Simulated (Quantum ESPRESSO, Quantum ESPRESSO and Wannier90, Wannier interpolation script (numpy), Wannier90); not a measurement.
## Au: Hall response under strain

Aim: follow the Hall conductivities of Au as the cell is strained.

Program: Quantum ESPRESSO and Wannier90. Level of theory: PBE, plane waves, spinors with spin–orbit coupling; Wannier interpolation. Results are calculated unless marked as measured.

This is a report of a sequence of runs, with most program output left out.

The database entry behind the starting cell differs from later determinations by our own check (0.1 to 0.3 % short, probably kX units), so it need not match the best structure at ambient conditions.

### Step 1. The structure

The structure is cubic, space group Fm-3m (No. 225). The conventional cell has a = 4.070 Å, b = 4.070 Å, c = 4.070 Å, α = 90.00°, β = 90.00°, γ = 90.00°. Au has 12 Au at 2.88 Å nearest.

The cell is taken from the Crystallography Open Database. 

### Step 2. The state with spin–orbit coupling, Quantum ESPRESSO

Without spin–orbit coupling the spin Hall conductivity of a non-magnetic crystal vanishes, so the run uses two-component states. It also sets the energy scale for the windows of the Wannier step.

The input, scf.in:

```
&control
  calculation = 'scf', prefix = 'w', outdir = './tmp', pseudo_dir = './pseudo'
/
&system
  ibrav = 0, nat = 1, ntyp = 1
  ecutwfc = 65
  occupations = 'smearing', smearing = 'fd', degauss = 0.003675
  nbnd = 29
  noncolin = .true., lspinorb = .true.
/
&electrons
  conv_thr = 1e-09, mixing_beta = 0.4, mixing_mode = 'plain', electron_maxstep = 100
/
CELL_PARAMETERS angstrom
 0.00000000 2.03500000 2.03500000
 2.03500000 0.00000000 2.03500000
 2.03500000 2.03500000 0.00000000
ATOMIC_SPECIES
 Au 1.0 Au.upf
ATOMIC_POSITIONS crystal
 Au 0.00000000 0.00000000 0.00000000
K_POINTS automatic
 9 9 9 0 0 0
```

Started as:

```bash
> OMP_NUM_THREADS=1 mpirun -n 4 pw.x -nk 4 -in scf.in > scf.out
```

Wall time 3.8 s (4 MPI ranks of AMD EPYC 9R45, shared host); 14 s of CPU time.

This step gave:

- Fermi energy: 20.94 eV

The run, held to time reversal, converged; its Fermi energy lies at 20.94 eV on this program's zero.

### Step 3. States on the Wannier mesh

This interface needs every point of a uniform mesh, without symmetry, and many empty states for the outer window.

The input, nscf.in:

```
&control
  calculation = 'nscf', prefix = 'w', outdir = './tmp', pseudo_dir = './pseudo', verbosity = 'low'
/
&system
  ibrav = 0, nat = 1, ntyp = 1
  ecutwfc = 65
  occupations = 'smearing', smearing = 'fd', degauss = 0.003675
  nbnd = 46
  noncolin = .true., lspinorb = .true.
  nosym = .true., noinv = .true.
/
&electrons
  conv_thr = 1e-09, mixing_beta = 0.4, mixing_mode = 'plain', electron_maxstep = 100, diago_full_acc = .true.
/
CELL_PARAMETERS angstrom
 0.00000000 2.03500000 2.03500000
 2.03500000 0.00000000 2.03500000
 2.03500000 2.03500000 0.00000000
ATOMIC_SPECIES
 Au 1.0 Au.upf
ATOMIC_POSITIONS crystal
 Au 0.00000000 0.00000000 0.00000000
K_POINTS crystal
216
 0.0000000000 0.0000000000 0.0000000000 0.00462963
 0.0000000000 0.0000000000 0.1666666667 0.00462963
 0.0000000000 0.0000000000 0.3333333333 0.00462963
 ... (the rest of the uniform mesh)
```

Started as:

```bash
> OMP_NUM_THREADS=1 mpirun -n 4 pw.x -nk 4 -in nscf.in > nscf.out
```

The job ended after 21 s (4 MPI ranks; 83 s of CPU time).

### Step 4. The interface to Wannier90

Overlaps between neighbouring points give spreads and the position operator; the spin matrices serve the spin current.

The input, pw2wan.in:

```
&inputpp
  outdir = './tmp', prefix = 'w', seedname = 'w'
  write_mmn = .true., write_amn = .true., write_spn = .true., spn_formatted = .true.
/
```

Started as:

```bash
> OMP_NUM_THREADS=1 mpirun -n 4 pw2wannier90.x -in pw2wan.in > pw2wannier90.out
```

The job ended after 8.6 s (4 MPI ranks; 34 s of CPU time).

### Step 5. Wannier90

Wannier90 first disentangles the subspace, then fixes the gauge.

The input, w.win:

```
num_wann = 18
num_bands = 38
exclude_bands = 1-8
dis_win_max = 58.09
dis_froz_max = 23.94
dis_num_iter = 200
dis_conv_tol = 1e-7
dis_mix_ratio = 0.8
num_iter = 200
conv_tol = 1e-6
conv_window = 4
num_print_cycles = 50
guiding_centres = true
spinors = true
spn_formatted = true
write_u_matrices = true
begin projections
f=0.000000,0.000000,0.000000:s;p;d
end projections
begin unit_cell_cart
ang
 0.00000000 2.03500000 2.03500000
 2.03500000 0.00000000 2.03500000
 2.03500000 2.03500000 0.00000000
end unit_cell_cart
begin atoms_frac
Au 0.00000000 0.00000000 0.00000000
end atoms_frac
mp_grid = 6 6 6
begin kpoints
 0.0000000000 0.0000000000 0.0000000000
 0.0000000000 0.0000000000 0.1666666667
 0.0000000000 0.0000000000 0.3333333333
 ... (the rest of the uniform mesh)
end kpoints
```

Started as:

```bash
> OMP_NUM_THREADS=1 mpirun -n 4 wannier90.x w > wannier90.out
```

Read from the output:

- gauge-invariant spread: 14.00 Å²
- diagonal spread: 6.30e-4 Å²
- off-diagonal spread: 8.860 Å²
- total spread: 22.87 Å²

Interpolated by postw90 (geninterp) along a path through the zone, the model misses the run's bands near the Fermi energy by 21 meV r.m.s. (56 meV at most).

### Step 6. Berry-phase sums

The spin Berry curvature peaks sharply where spin–orbit coupling splits states near the Fermi energy, so the sum is repeated on finer meshes, and a temperature smooths the occupation step.

A script takes Wannier90's subspace and gauge as they are, with no iterations of its own, and reads the exact spin matrices. Pairs of states closer than 0.02 eV are damped in the spin and orbital sums (the key broadening serves the optics alone). Meshes are rounded to multiples of the Wannier mesh, and the results are averaged over the point group, which imposes its zeros and equalities. 

The input, berry.in:

```
seed = w
model = wannier90
reduce_mesh = true
fermi_energy = 20.94051
temperature = 300
threads = 4
electrons = 11
meshes = 42 42 42  90 90 90  132 132 132
outer_window = 10.84 58.09
frozen_window = 10.84 23.94
broadening = 0.05
```

Started as:

```bash
> python berry.py berry.in
```

Wall time 14 s (4 threads); peak memory 0.26 GiB; 51 s of CPU time.

Counting electrons on the dense mesh moves the Fermi energy by +170 meV from the typed one; the mesh and smearing of the self-consistent run and the miss of the model all enter. All sums of the script use the moved value.

The model follows the run's bands within 1.5 eV of the Fermi energy to 21 meV r.m.s. and 56 meV at worst, inside the 50 and 400 meV that were set as limits.

On the meshes from coarse to fine the spin Hall component z:xy at 300 K reads 361, 361 and 361 (hbar/e) S/cm. The last step changes it by under 1 %, so at the Fermi energy the sum has settled for this model.

T = 300 K, mesh [132, 132, 132]. The spin Hall conductivity, z:xy = x:yz = y:zx by shift of the Fermi energy, zero at the neutral filling:

| shift of the Fermi energy (eV) | spin Hall conductivity, z:xy = x:yz = y:zx ((hbar/e) S/cm) |
| --- | --- |
| -1.50 | 1207 |
| -1.35 | 983 |
| -1.20 | 829 |
| -1.05 | 722 |
| -0.95 | 666 |
| -0.80 | 593 |
| -0.65 | 533 |
| -0.50 | 482 |
| -0.35 | 438 |
| -0.20 | 402 |
| -0.05 | 370 |
| 0.00 | 361 |
| 0.05 | 352 |
| 0.20 | 327 |
| 0.35 | 306 |
| 0.50 | 288 |
| 0.65 | 272 |
| 0.80 | 259 |
| 0.95 | 247 |
| 1.05 | 240 |
| 1.20 | 232 |
| 1.35 | 225 |
| 1.50 | 219 |

### Step 7. Self-consistent run, Quantum ESPRESSO

The cell is changed (axial strain -0.040, counted from the unstrained cell), and the chain is run anew.

The cell differs from the one that the last finished run ended in (a 2.878 → 2.851 Å, b 2.878 → 2.851 Å, c 2.878 → 2.937 Å, α 60.0 → 59.0°, β 60.0 → 59.0°, γ 60.0 → 62.0°).

Edit scf.in of step 2 so:

```diff
@@ -14,5 +14,5 @@
 CELL_PARAMETERS angstrom
- 0.00000000 2.03500000 2.03500000
- 2.03500000 0.00000000 2.03500000
- 2.03500000 2.03500000 0.00000000
+ 0.00000000 2.07696318 1.95360000
+ 2.07696318 0.00000000 1.95360000
+ 2.07696318 2.07696318 0.00000000
 ATOMIC_SPECIES
```

Started as:

```bash
> OMP_NUM_THREADS=1 mpirun -n 4 pw.x -nk 4 -in scf.in > scf.out
```

Wall time 7.3 s (4 MPI ranks).

Read from the output:

```
Fermi energy : 21.09 eV
```

The run, held to time reversal, converged; its Fermi energy lies at 21.09 eV on this program's zero.

### Step 8. Wannier90

Wannier90 is run for this member, with up to 200 localisation steps.

Edit w.win of step 5 so:

```diff
@@ -3,4 +3,4 @@
 exclude_bands = 1-8
-dis_win_max = 58.09
-dis_froz_max = 23.94
+dis_win_max = 58.37
+dis_froz_max = 24.09
 dis_num_iter = 200
@@ -21,5 +21,5 @@
 ang
- 0.00000000 2.03500000 2.03500000
- 2.03500000 0.00000000 2.03500000
- 2.03500000 2.03500000 0.00000000
+ 0.00000000 2.07696318 1.95360000
+ 2.07696318 0.00000000 1.95360000
+ 2.07696318 2.07696318 0.00000000
 end unit_cell_cart
```

Started as:

```bash
> OMP_NUM_THREADS=1 mpirun -n 4 wannier90.x w > wannier90.out
```

This step gave:

* gauge-invariant spread: 14.00 Å²
* diagonal spread: 6.25e-4 Å²
* off-diagonal spread: 8.835 Å²
* total spread: 22.83 Å²

Interpolated by postw90 (geninterp) along a path through the zone, the model misses the run's bands near the Fermi energy by 26 meV r.m.s. (62 meV at most).

### Step 9. Sums over the zone

The same sums are made on Wannier90's model.

The input, berry.in:

```
seed = w
model = wannier90
reduce_mesh = true
fermi_energy = 21.09378
temperature = 300
threads = 4
electrons = 11
meshes = 36 36 36  72 72 72  108 108 108
outer_window = 10.84 58.37
frozen_window = 10.84 24.09
broadening = 0.05
```

Started as:

```bash
> python berry.py berry.in
```

Elapsed: 15 s, on 4 threads; peak memory 0.33 GiB.

The model follows the run's bands within 1.5 eV of the Fermi energy to 26 meV r.m.s. and 62 meV at worst, inside the 50 and 400 meV that were set as limits.

On the meshes from coarse to fine the spin Hall component z:xy at 300 K reads 358, 358 and 357 (hbar/e) S/cm. The last step changes it by under 1 %, so at the Fermi energy the sum has settled for this model.

### Step 10. The other members

The remaining members follow the same steps, on meshes that follow the cell. Their meshes and the values on the three meshes of the zone sum are listed; a run whose values don't stand shows the reason.

| run | SCF mesh | Wannier mesh | finest sum | spin Hall value on the three meshes |
| --- | --- | --- | --- | --- |
| axial strain -0.020 | 9×9×9 | 6×6×6 | 108×108×108 | 359, 359, 359 |
| axial strain +0.020 | 9×9×9 | 6×6×6 | 108×108×108 | 360, 360, 360 |
| axial strain +0.040 | 9×9×9 | 6×6×6 | 108×108×108 | 362, 362, 362 |

### Step 11. Side by side

| run | spin Hall conductivity ((hbar/e) S/cm) | miss along the path near the Fermi energy, r.m.s. (eV) |
| --- | --- | --- |
| unstrained | 361 | 0.0207 |
| axial strain -0.040 | 357 | 0.0255 |
| axial strain -0.020 | 359 | 0.0284 |
| axial strain +0.020 | 360 | 0.0204 |
| axial strain +0.040 | 362 | 0.0229 |

The runs together, line z:xy. Table of spin Hall conductivity, z:xy by shift of the Fermi energy, zero at the neutral filling; values in (hbar/e) S/cm:

| shift of the Fermi energy (eV) | unstrained | axial strain -0.040 | axial strain -0.020 | axial strain +0.020 | axial strain +0.040 |
| --- | --- | --- | --- | --- | --- |
| -1.50 | 1207 | 1215 | 1208 | 1195 | 1164 |
| -1.35 | 983 | 982 | 987 | 971 | 996 |
| -1.20 | 829 | 833 | 835 | 818 | 818 |
| -1.05 | 722 | 726 | 727 | 712 | 709 |
| -0.90 | 640 | 642 | 644 | 632 | 630 |
| -0.75 | 572 | 573 | 574 | 566 | 564 |
| -0.60 | 515 | 514 | 516 | 510 | 509 |
| -0.45 | 466 | 465 | 467 | 463 | 463 |
| -0.30 | 426 | 423 | 425 | 424 | 424 |
| -0.15 | 391 | 388 | 390 | 390 | 390 |
| 0.00 | 361 | 357 | 359 | 360 | 362 |
| 0.15 | 335 | 331 | 333 | 336 | 338 |
| 0.30 | 313 | 308 | 311 | 314 | 317 |
| 0.45 | 294 | 288 | 291 | 296 | 298 |
| 0.60 | 277 | 272 | 274 | 280 | 280 |
| 0.75 | 263 | 258 | 259 | 266 | 264 |
| 0.90 | 251 | 246 | 248 | 252 | 249 |
| 1.05 | 240 | 238 | 238 | 239 | 236 |
| 1.20 | 232 | 231 | 232 | 229 | 224 |
| 1.35 | 225 | 227 | 226 | 220 | 214 |
| 1.50 | 219 | 225 | 223 | 214 | 205 |

The three components z:xy, x:yz and y:zx, in (ħ/e) S/cm:

| run | z:xy | x:yz | y:zx |
| --- | --- | --- | --- |
| unstrained | 361 | 361 | 361 |
| axial strain -0.040 | 357 | 360 | 360 |
| axial strain -0.020 | 359 | 360 | 360 |
| axial strain +0.020 | 360 | 359 | 359 |
| axial strain +0.040 | 362 | 356 | 357 |

### Step 12. A law for the trend

If no state crosses the Fermi energy abruptly, the value should move smoothly with the strain ε, and a parabola σ = c0 + c1 ε + c2 ε² should hold the slope and its change. Runs flagged as in doubt, or whose last mesh step exceeds 10 %, are not used. The run “axial strain -0.020” is left out of the fit.

| ε | computed ((hbar/e) S/cm) | fit | residual |
| --- | --- | --- | --- |
| -0.040 | 357 | 357 | 0 |
| 0.000 | 361 | 360 | 1 |
| 0.020 | 360 | 361 | -1 |
| 0.040 | 362 | 362 | 0 |

Least squares gives c0 = 360.2, c1 = 55.68 and c2 = -511.4 (hbar/e) S/cm, with an r.m.s. residual of 0.72. At ε = -0.020 the fit gives (360.2) + (55.68) × (-0.020) + (-511.4) × (-0.020)² = 359, and the run left out has 359.

### Step 13. Summary of results

```yaml
spin_hall_conductivity_z_xy_unstrained: 361 (hbar/e) S/cm
spin_hall_conductivity_z_xy_axial_strain_minus_0p040: 357 (hbar/e) S/cm
spin_hall_conductivity_z_xy_axial_strain_minus_0p020: 359 (hbar/e) S/cm
spin_hall_conductivity_z_xy_axial_strain_plus_0p020: 360 (hbar/e) S/cm
spin_hall_conductivity_z_xy_axial_strain_plus_0p040: 362 (hbar/e) S/cm
```

The component that moves most, z:xy, spans 357 to 362 (ħ/e) S/cm over the 5 runs whose values stand. The residuals aren't small against the spread, which can be noise of the meshes and models or real steps; the runs don't tell which. The fit misses the run left out by 0 (hbar/e) S/cm, against a spread of 5 over the series. All runs share the errors of the recipe, which such a test can't show. Axial strain changes the main axis by the stated share at fixed volume. Only the intrinsic part is computed; wherever there are carriers, scattering adds side-jump and skew parts of either sign.

[Logs and program files are shortened in this print: banners, set-up blocks, solver, clock and traceback lines can be left out without a mark of their own.]

[Logs are printed without paths, hosts, clocks, repeated set-up lines and the standing remarks that a program may print on its own settings, such as how far it seeks lower states.]

[Hosts, paths, dates, database ids (printed as entryN), source tags and the programs' standing remarks are cut or masked in the printed files.]

[Where a cell is said to come from a database of computed structures, the database is the Materials Project.]

[Lattice constants of own cells that a recipe calls measured were typed without a cited source.]

[This study's Quantum ESPRESSO runs used version 7.5.]
